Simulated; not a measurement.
## Collinear magnetic orders of EuZn2As2

Wanted: the moments of EuZn2As2 and the energy of each order that was tried.

Method: PBEsol with U = 6 eV on Eu f; plane-wave spin-polarised DFT, collinear, default PAW files, self-consistent single point.

Experimental background.

For EuZn2As2, trigonal (single crystal from Sn flux, 2 K), “Canted antiferromagnetic order in EuZn2As2 single crystals” (2022, pmc:9427830) gives, by VSM magnetization: moment (saturation moment per Eu) 7 μB [field-saturated moment, given as a rounded value matching the Eu2+ expectation].

This is a report of a sequence of runs, with most program output left out.

## 1. The starting structure

It takes space group P-3m1 (No. 164, trigonal). Conventional cell: a = 4.207 Å, b = 4.207 Å, c = 7.088 Å, α = 90.00°, β = 90.00°, γ = 120.00°. Nearest to Eu lie 6 As at 3.08 Å. Zn has 4 As at 2.53 to 2.59 Å nearest. As has 4 Zn at 2.53 to 2.59 Å and 3 Eu at 3.08 Å nearest. Farther neighbours are not listed.

## 2. Run 1 (ferro +)

The first start has every moment pointing the same way.

Contents of input.yaml:

```yaml
crystal:
  lattice:
    - [4.2070070711, 0.0, 0.0]
    - [-2.1035035355, 3.6433749974, 0.0]
    - [0.0, 0.0, 7.0875974526]
  atoms:
    - { symbol: Eu, position: [0.0, 0.0, 0.0], spin: 7.0 }
    - { symbol: Zn, position: [0.66666667, 0.33333333, 0.36750673] }
    - { symbol: Zn, position: [0.33333333, 0.66666667, 0.63249327] }
    - { symbol: As, position: [0.66666667, 0.33333333, 0.73305313] }
    - { symbol: As, position: [0.33333333, 0.66666667, 0.26694687] }
magnetization:
  spin_polarized: true
kpoints:
  mp_grid: { grid: [10, 10, 6] }
hamiltonian:
  xc: pbesol
  hubbard: { sites: [{ species: Eu, l: f, u_eff: 6.0 }] }
scf:
  occupations: { method: fermi_dirac, width: 0.15 }
  lower_state_search: "off"
checkpoint:
  write: ground.run
  compress: false
  write_wavefunctions: false
  write_every: 100000
```

The run is started by

```sh
$ dft run input.yaml --threads 4 --pin off --max-ram 8192MiB --backend cpu --events-out ev --progress --plain --runs-dir out
```

Wall time 34 s (4 threads of Arm Neoverse V2, shared host); peak memory 0.94 GiB; 2.1 min of CPU time.

Site moment by atom:

| atom | site moment (μB) |
| --- | --- |
| Eu1 | 6.88 |
| Zn2 | -0.01 |
| Zn3 | -0.01 |
| As4 | -0.03 |
| As5 | -0.03 |

The run ends ferromagnetic, with moments up to 6.88 μB.

## 3. Run 2 (antiferro q=(0,1/2,0) +−)

Wavevectors q are in fractions of the reciprocal vectors of the first cell as typed.

Now an order with opposed moments, at the same cutoff and smearing.

This order needs a doubled cell of 10 atoms.

input.yaml, the sections that differ from step 2:

```yaml
crystal:
  lattice:
    - [4.2070070711, 0.0, 0.0]
    - [-4.207007071, 7.2867499948, 0.0]
    - [0.0, 0.0, 7.0875974526]
  atoms:
    - { symbol: Eu, position: [0.0, 0.0, 0.0], spin: 7.0 }
    - { symbol: Eu, position: [0.0, 0.5, 0.0], spin: -7.0 }
    - { symbol: Zn, position: [0.66666667, 0.166666665, 0.36750673] }
    - { symbol: Zn, position: [0.66666667, 0.666666665, 0.36750673] }
    - { symbol: Zn, position: [0.33333333, 0.333333335, 0.63249327] }
    - { symbol: Zn, position: [0.33333333, 0.833333335, 0.63249327] }
    - { symbol: As, position: [0.66666667, 0.166666665, 0.73305313] }
    - { symbol: As, position: [0.66666667, 0.666666665, 0.73305313] }
    - { symbol: As, position: [0.33333333, 0.333333335, 0.26694687] }
    - { symbol: As, position: [0.33333333, 0.833333335, 0.26694687] }
kpoints:
  mp_grid: { grid: [10, 5, 6] }
# magnetization, hamiltonian, scf, checkpoint: as in step 2
```

Wall time 83 s (4 threads); peak memory 3 GiB.

Site moment by atom:

| atom | site moment (μB) |
| --- | --- |
| Eu1 | 6.88 |
| Eu2 | -6.88 |
| Zn3 | 0.00 |
| Zn4 | 0.00 |
| Zn5 | 0.00 |
| Zn6 | 0.00 |
| As7 | 0.00 |
| As8 | 0.00 |
| As9 | 0.00 |
| As10 | 0.00 |

The run ends antiferromagnetic, with moments up to 6.88 μB, 0.846 meV an atom above the first run in free energy.

## 4. Energies of the orders

Lowest of the starts tried; no proof of the ground state. Ranking, by row:

| typed order | final state | order kept | energy over the lowest (meV an atom) | energy (meV a magnetic atom) | largest moment (μB) | net moment (μB a cell) | atoms |
| --- | --- | --- | --- | --- | --- | --- | --- |
| ferro + | ferromagnetic | yes | 0 | 0 | 6.882 | 6.997 | 5 |
| antiferro q=(0,1/2,0) +- | antiferromagnetic | yes | 0.846 | 4.232 | 6.882 | 0 | 10 |

## 5. Results

```yaml
lowest_state_found: ferromagnetic (typed ferro +)
largest_site_moment_in_that_state: 6.88 μB
net_moment_a_cell_in_that_state: 7 μB
next_state: antiferromagnetic, 4.23 meV a magnetic atom higher
```

Of the runs that finished, the ferromagnetic state from the start «ferro +» lies lowest, with moments up to 6.88 μB, 4.2 meV a magnetic atom below the next, an antiferromagnetic state. The moments on Eu change by no more than 1 % between the orders, so they keep their size.

**Limits.** Only free energies at a smearing of 0.15 eV are compared; with states at the Fermi level the differences shift at zero width. Only 2 distinct end states were reached, which is no proof of the ground state: further patterns and wavevectors are not in the ranking. Computed site moments are spin alone, and a bulk measurement is set against the net moment of the parallel state; measured ones hold the orbital part as well. The cell is a computed entry of a database, at its computed volume; whether it is the phase that this substance takes at low temperature was not checked, so the results belong to this structure alone. The program's own search for lower states was off in the run that this rests on. The 4f shell is half filled, so it carries no orbital moment to first order.

Calculation against experiment:

| quantity | measured | PBEsol with U = 6 eV on Eu f |
| --- | --- | --- |
| moment (net of the parallel state, a Eu) (μB) | 7 | 7.00 (-0.0 %) |

Measured values from pmc:9427830 (2022).

**Verdict.** The moment matches within 0.05 %. No cell relaxation is part of this session.

[Logs and program files are shortened in this print: banners, set-up blocks, solver, clock and traceback lines can be left out without a mark of their own.]

[Logs are printed without paths, hosts, clocks, repeated set-up lines and the standing remarks that a program may print on its own settings, such as how far it seeks lower states.]

[Hosts, paths, dates, database ids (printed as entryN), source tags and the programs' standing remarks are cut or masked in the printed files.]

[Where a cell is said to come from a database of computed structures, the database is the Materials Project.]
